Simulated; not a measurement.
# Magnetocrystalline anisotropy of FePt (Tetraferroplatinum), part 2 of 2

Spin–orbit coupling ties the moments of FePt (Tetraferroplatinum) to the lattice. Along which direction, and how strongly?

Plane-wave spin-polarised DFT; first run at PBEsol; each input names its own settings.

So far, kernel scale: step 3 (anisotropy on a 8×8×3 mesh) 1.00.

## Step 4: Anisotropy on a 12×12×5 mesh (continued)

Level of this step: PBEsol; plane-wave spin-polarised DFT, collinear, default PAW files, magnetocrystalline anisotropy from one run's states.

Force theorem, second variation; meV a cell from the first direction. Anisotropy, by row:

```
     x       y       z  energy (meV)  energy tetrahedra (meV)  beyond first order (meV)  on atom Fe1 (meV)  on atom Fe2 (meV)  on atom Pt3 (meV)  on atom Pt4 (meV)
     0       0       1             0                        0                  0.002717                  0                  0                  0                  0
     1       0       0         0.357                   0.2223                  0.001745           -0.06017           -0.06017              0.324              0.324
0.7071  0.7071       0        0.3797                   0.2862                  0.001692           -0.06545           -0.06545             0.3485             0.3485
0.7071       0  0.7071        0.1869                   0.2379                  0.002801           -0.03452           -0.03452              0.173              0.173
```

The directions spread over 0.380 meV a cell, the easiest of those tried, (0.00, 0.00, 1.00), lying 0° from the conventional c axis. The largest of the run's measures of uncertainty (scatter between sub-meshes where computed, gap between the sums, terms beyond first order) is 0.135 meV.

## Step 5: Anisotropy on a 18×18×7 mesh

Differences of this size are sensitive to the sampling, so the pass is repeated on another mesh.

Contents of input.yaml:

```yaml
crystal:
  lattice:
    - [2.7235, 0.0, 0.0]
    - [0.0, 2.7235, 0.0]
    - [0.0, 0.0, 7.44]
  atoms:
    - { symbol: Fe, position: [0.0, 0.0, 0.0], spin: 2.9 }
    - { symbol: Fe, position: [0.0, 0.0, 0.5], spin: -2.9 }
    - { symbol: Pt, position: [0.5, 0.5, 0.25] }
    - { symbol: Pt, position: [0.5, 0.5, 0.75] }
magnetization:
  spin_polarized: true
kpoints:
  mp_grid: { grid: [12, 12, 5] }
hamiltonian:
  xc: pbesol
scf:
  occupations: { method: fermi_dirac, width: 0.1 }
  lower_state_search: "off"
output:
  eigenstates:
    nscf_kmesh: { grid: [18, 18, 7] }
    top_band: c68
    magnetocrystalline_anisotropy: {}
checkpoint:
  read: ground.run
```

On the command line:

```console
dft run input.yaml --threads 4 --pin off --max-ram 8192MiB --backend cpu --events-out ev --progress --plain --runs-dir out
```

Numbers of over 12 decimals in the logs are rounded to 6 here.

Output:

```text
[...]
Crystal: 4 atoms, lattice volume = 55.186 Å³
Basis set: ecut = 420 eV, 1093 PW (Γ)
Bands: 45, of which v1, the nominal top of the filled ones, is band 34 counted from 1 (33 counted from 0)
Symmetry: 16 space group operations
[...]
k-points: 84 of 720
[...]
SCF iter   2: F=-33666.165833 eV  HF=-33666.165833 eV  |F-HF|=9.46e-10  |Δ(HF+E_count)|=   1.40e-9  Δρ=7.90e-7 (↑7.90e-7 ↓7.70e-7)  dr2=1.16e-9  dr2_m=1.59e-10  M=0.000 μB ∫|m|=6.229 μB  ethr=2.60e-12  ⟨swp⟩=5.8  Hψ=25037  notcnv=0
SCF 1 converged in 2 iterations: F = -33666.165833 eV  dr2 = 1.16e-9
[...]
Magnetocrystalline anisotropy: 0 of 220 k-points coupled
Magnetocrystalline anisotropy: 64 of 220 k-points coupled
[...]
Magnetocrystalline anisotropy: 220 of 220 k-points coupled
SCF converged after 2 iterations
Magnetization: 0.0000 μB (34.0000 up, 34.0000 down)
Absolute magnetization: 6.2390 μB (∫|ρ↑−ρ↓|, with the PAW one-centre terms)
[...]
Per-site moments (μB) at R_I (Å): [(2.931369, 1.104416), (-2.931369, 1.104416), (-4.510183308333492e-9, 1.104416), (-4.510183263197715e-9, 1.104416)]
Free energy (F): -33666.165833 eV
[...]
Internal energy: -33666.048273 eV  (E = F + TS)
E sigma→0 (E₀):  -33666.107053 eV
Entropy (-TS):   -0.117560 eV (-29.390 meV/atom)
Fermi energy:    20.462681 eV
[...]
--- Band table (eV; the first three rows and the last of 168) ---
  k-point 0 ↑: bands = [... 30 lower, 19.0852, 19.0852, 19.3701, 19.6577, 19.7397, 20.7120, 21.6357, 21.6357, ... 7 higher]
  k-point 1 ↑: bands = [... 30 lower, 19.2017, 19.2017, 19.3580, 19.6121, 19.7847, 20.6870, 21.5779, 21.5779, ... 7 higher]
  k-point 2 ↑: bands = [... 30 lower, 19.3382, 19.3676, 19.3676, 19.5681, 19.8276, 20.4179, 21.0741, 21.4788, ... 7 higher]
  k-point 83 ↓: bands = [... 30 lower, 19.9651, 20.7403, 21.0995, 21.1011, 21.5804, 22.2173, 24.0538, 24.0538, ... 7 higher]
```

The job ended after 53 s (4 threads of AMD EPYC 9R14 (Zen 4), shared host; peak memory 1.5 GiB; 3.4 min of CPU time).

Numbers from this step:

* free energy: -33666.1658 eV
* symmetry operations: 16
* final state: antiferromagnetic
* kernel scale: 1.006
* Goldstone residual: 0.007160
* uniaxial constants K1, K2: -0.8258, 0.04264 meV
* K1, K2 by tetrahedra: -1.528, 0.08420 meV

Force theorem, second variation; meV a cell from the first direction. Anisotropy, by row:

```
     x       y       z  energy (meV)  energy tetrahedra (meV)  beyond first order (meV)  spread (meV)  spread tetrahedra (meV)  on atom Fe1 (meV)  on atom Fe2 (meV)  on atom Pt3 (meV)  on atom Pt4 (meV)
     0       0       1             0                        0                  0.002763             0                        0                  0                  0                  0                  0
     1       0       0       -0.7812                    -1.44                  0.001802         1.708                     3.14           -0.01086           -0.01086            -0.1236            -0.1236
0.7071  0.7071       0       -0.7852                   -1.448                  0.001661         1.621                    2.783          -0.008515          -0.008515            -0.1283            -0.1283
0.7071       0  0.7071       -0.4018                  -0.7421                  0.002775        0.8628                    1.622           -0.00708           -0.00708           -0.06971           -0.06971
```

The directions spread over 0.785 meV a cell, the easiest of those tried, (0.71, 0.71, 0.00), lying 90° from the conventional c axis. The largest of the run's measures of uncertainty (scatter between sub-meshes where computed, gap between the sums, terms beyond first order) is 3.14 meV.

## Step 6: The meshes together

```csv
mesh,range of energies (meV a cell),"easiest, from c (°)",time
8×8×3,1.07,90,29 s
12×12×5,0.380,0,36 s
18×18×7,0.785,90,53 s
```

## Step 7: Outcome

| Quantity | Value |
| --- | --- |
| spread of the directions' energies | 0.785 meV a cell |
| largest measure of uncertainty | 3.14 meV |

The easy direction is not determined: the directions spread over 0.785 meV a cell, while its error estimate, its scatter between sub-meshes or the gap between its two sums reaches 3.14 meV. The easiest direction changes between the last two meshes, so it is not settled.

What this leaves open: The dipole–dipole energy is not included. The cell is a database entry; whether it is the phase that this substance takes at low temperature was not checked, so the results belong to this structure alone. The program's own search for lower states was off in the run that this rests on.

[Logs and program files are shortened in this print: banners, set-up blocks, solver, clock and traceback lines can be left out without a mark of their own.]

[Logs are printed without paths, hosts, clocks, repeated set-up lines and the standing remarks that a program may print on its own settings, such as how far it seeks lower states.]

[Hosts, paths, dates, database ids (printed as entryN), source tags and the programs' standing remarks are cut or masked in the printed files.]

[Where a cell is said to come from a database of computed structures, the database is the Materials Project.]
